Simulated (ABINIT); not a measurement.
# Li2O (Fm-3m): G0W0 in ABINIT against the screening cutoff in the self-energy

Wanted: the cheapest screening cutoff in the self-energy that holds the gap of Li2O (Fm-3m).

Calculated with ABINIT 10.8.3; LDA and many-body steps on it, plane waves.

This is a report of a sequence of runs, with most program output left out.

## 1. Starting point

It takes space group Fm-3m (No. 225, cubic). Conventional cell: a = 4.610 Å, b = 4.610 Å, c = 4.610 Å, α = 90.00°, β = 90.00°, γ = 90.00°. Nearest to Li lie 4 O at 2.00 Å. O has 8 Li at 2.00 Å nearest. Farther neighbours and most contacts between anions are not listed.

The cell and positions come from the Crystallography Open Database and are kept as given unless a step says otherwise.

## 2. Screening, 4×4×4 mesh, 79 bands, screening to 217.7 eV

This step: ABINIT 10.8.3; RPA screening on LDA, plane waves, norm-conserving pseudopotentials.

The RPA dielectric matrix is built and inverted for each q.

The input, run.abi:

```
acell 3*1.0 Angstrom
rprim 
  0.000000000000 2.305000000000 2.305000000000
  2.305000000000 0.000000000000 2.305000000000
  2.305000000000 2.305000000000 0.000000000000
ntypat 2
znucl 3 8
natom 3
typat 1 1 2
xred 
  0.250000000000 0.250000000000 0.250000000000
  0.750000000000 0.750000000000 0.750000000000
  0.000000000000 0.000000000000 0.000000000000
pp_dirpath "pseudos"
pseudos "Li.upf, O.upf"
ecut 36
ngkpt 4 4 4
nshiftk 1
shiftk 0 0 0
kptopt 1
chksymbreak 0
istwfk *1
occopt 1
irdwfk 1
optdriver 3
nband 79
ecuteps 8
inclvkb 2
awtr 1
symchi 1
indata_prefix "in"
outdata_prefix "out"
tmpdata_prefix "tmp"
```

Command:

```console
OMP_NUM_THREADS=1 mpirun -n 4 abinit run.abi > log
```

The job ended after 6.6 s (4 MPI ranks of Intel Xeon 6975P-C (Granite Rapids), shared host; peak memory 0.51 GiB).

Numbers from this step:

```yaml
eps_infinity_with_local_fields_on_this_mesh_along_the_program_s_q_direction: 2.817
the_same_without_local_fields: 3.084
plasma_frequency: 25.99 eV
plane_waves_in_the_screening_matrix: 169
```

Local fields lower ε∞ by 9 %. On a Γ-centred mesh this coarse the value itself is usually too large, while a short band sum pulls it down.

## 3. 0.8 Ha

This step: G0W0 on LDA, plane waves, norm-conserving pseudopotentials.

Edit run.abi of step 2 so:

```diff
@@ -24,8 +24,17 @@
 irdwfk 1
-optdriver 3
+optdriver 4
 nband 79
-ecuteps 8
-inclvkb 2
-awtr 1
-symchi 1
+gwcalctyp 0
+ecutsigx 36
+symsigma 1
+nkptgw 2
+kptgw 
+  0.0000000000 0.0000000000 0.0000000000
+  0.5000000000 0.5000000000 0.0000000000
+bdgw 
+  4 10
+  5 9
+ecuteps 0.8
+irdscr 1
+ppmodel 1
 indata_prefix "in"
```

Elapsed: 1.9 s, on 4 MPI ranks; peak memory 0.12 GiB.

This step gave:

```yaml
g0w0_gap_on_the_points_computed: 8.265 eV
starting_gap_on_the_mesh: 4.840 eV
k_of_the_valence_top: 0, 0, 0
k_of_the_conduction_bottom: 0.5, 0.5, 0
z_at_the_valence_top: 0.847
z_at_the_conduction_bottom: 0.868
least_direct_g0w0_gap_on_the_computed_points: 8.594 eV
```

## 4. 1.6 Ha

Edit run.abi of step 3 so:

```diff
@@ -36,3 +36,3 @@
   5 9
-ecuteps 0.8
+ecuteps 1.6
 irdscr 1
```

It took 2.1 s on 4 MPI ranks; peak memory 0.13 GiB.

Numbers from this step:

| Property | Result |
| --- | --- |
| G0W0 gap on the points computed | 7.644 eV |
| starting gap on the mesh | 4.840 eV |
| k of the valence top | 0, 0, 0 |
| k of the conduction bottom | 0.5, 0.5, 0 |
| Z at the valence top | 0.823 |
| Z at the conduction bottom | 0.862 |
| least direct G0W0 gap on the computed points | 7.979 eV |

## 5. 2.8 Ha

The self-energy is evaluated for the states that the input lists, and the levels follow from it, in one-shot runs by the linearised quasiparticle equation.

Edit run.abi of step 4 so:

```diff
@@ -36,3 +36,3 @@
   5 9
-ecuteps 1.6
+ecuteps 2.8
 irdscr 1
```

Elapsed: 2.2 s, on 4 MPI ranks; peak memory 0.13 GiB.

This step gave:

- G0W0 gap on the points computed: 7.441 eV
- starting gap on the mesh: 4.840 eV
- k of the valence top: 0, 0, 0
- k of the conduction bottom: 0.5, 0.5, 0
- least direct G0W0 gap on the computed points: 7.803 eV

The gap on the mesh goes from 4.84 eV to 7.44 eV, a correction of +2.60 eV.

## 6. 4 Ha

Edit run.abi of step 5 so:

```diff
@@ -36,3 +36,3 @@
   5 9
-ecuteps 2.8
+ecuteps 4
 irdscr 1
```

The job ended after 2.5 s (4 MPI ranks; peak memory 0.13 GiB).

Numbers from this step:

```
G0W0 gap on the points computed              : 7.378 eV
starting gap on the mesh                     : 4.840 eV
k of the valence top                         : 0, 0, 0
k of the conduction bottom                   : 0.5, 0.5, 0
least direct G0W0 gap on the computed points : 7.808 eV
```

Against the run before, the gap moves by −0.063 eV.

## 7. 6 Ha

Edit run.abi of step 6 so:

```diff
@@ -36,3 +36,3 @@
   5 9
-ecuteps 4
+ecuteps 6
 irdscr 1
```

Elapsed: 3.4 s, on 4 MPI ranks; peak memory 0.51 GiB.

Numbers from this step:

```
G0W0 gap on the points computed              : 7.401 eV
starting gap on the mesh                     : 4.840 eV
k of the valence top                         : 0, 0, 0
k of the conduction bottom                   : 0.5, 0.5, 0
least direct G0W0 gap on the computed points : 7.869 eV
```

Against the run before, the gap moves by +0.023 eV.

## 8. 8 Ha

Edit run.abi of step 7 so:

```diff
@@ -36,3 +36,3 @@
   5 9
-ecuteps 6
+ecuteps 8
 irdscr 1
```

Wall time 4.7 s (4 MPI ranks); peak memory 0.52 GiB; 18 s of CPU time.

This step gave:

* G0W0 gap on the points computed: 7.408 eV
* starting gap on the mesh: 4.840 eV
* k of the valence top: 0, 0, 0
* k of the conduction bottom: 0.5, 0.5, 0
* least direct G0W0 gap on the computed points: 7.887 eV

Against the run before, the gap moves by +0.007 eV.

## 9. Side by side

Times are wall times on 4 MPI ranks of Intel Xeon 6975P-C (Granite Rapids), shared host, good to a factor of about two. A run's time includes the screening step that it read.

```tsv
run	mesh	bands	screening cutoff (eV)	DFT gap (eV)	gap on the mesh (eV)	direct (eV)	ε∞ used	time
0.8 Ha	4×4×4	79	21.8	4.840	8.265	8.594	2.82	8.5 s
1.6 Ha	4×4×4	79	43.5	4.840	7.644	7.979	2.82	8.7 s
2.8 Ha	4×4×4	79	76.2	4.840	7.441	7.803	2.82	8.9 s
4 Ha	4×4×4	79	108.8	4.840	7.378	7.808	2.82	9.1 s
6 Ha	4×4×4	79	163.3	4.840	7.401	7.869	2.82	10 s
8 Ha	4×4×4	79	217.7	4.840	7.408	7.887	2.82	11 s
```

## 10. Summary of results

```json
{
 "0.8 Ha": "8.265 eV",
 "1.6 Ha": "7.644 eV",
 "2.8 Ha": "7.441 eV",
 "4 Ha": "7.378 eV",
 "6 Ha": "7.401 eV",
 "8 Ha": "7.408 eV",
 "known limits": "not at the basis limit; coarse k mesh"
}
```

In words: The setting moved: screening cutoff in the self-energy. From 0.8 Ha to 8 Ha the gap moves by −0.86 eV, not steadily: it passes through 7.38 eV. It holds to 0.03 eV from 4 Ha on. Bands and screening cutoff are coupled, so a series along one setting does not show full convergence. Bands and cutoff are finite, so the gap is not at the basis limit. The miss can reach some tenths of an eV and take either sign; the mesh is an error of its own. In the G0W0 runs levels were corrected at 2 k points alone, so a gap called «on the mesh» is the least over those, and an edge elsewhere would be missed. The 4×4×4 mesh is coarse for this cell, which bears on the long-range parts of exchange and screening.

[Paths, hosts, dates, memory and timing lines, banners, echoed tables and standing remarks are left out of the program output.]

[Logs are printed without paths, hosts, clocks, repeated set-up lines and the standing remarks that a program may print on its own settings, such as how far it seeks lower states.]

[Runs of the session that timed out or met a known fault of the program may be left out.]

[Hosts, paths, dates, database ids (printed as entryN), source tags and the programs' standing remarks are cut or masked in the printed files.]

[G0W0 gaps are taken among the corrected bands and points alone; a level outside them can change the order at an edge.]

[Where the unnamed code stands beside ABINIT at settings called matched, ABINIT's density can come from a denser mesh and the files from another edition; pairs whose starting gaps differed by over 0.03 eV were left out, so agreement reads better than it is.]
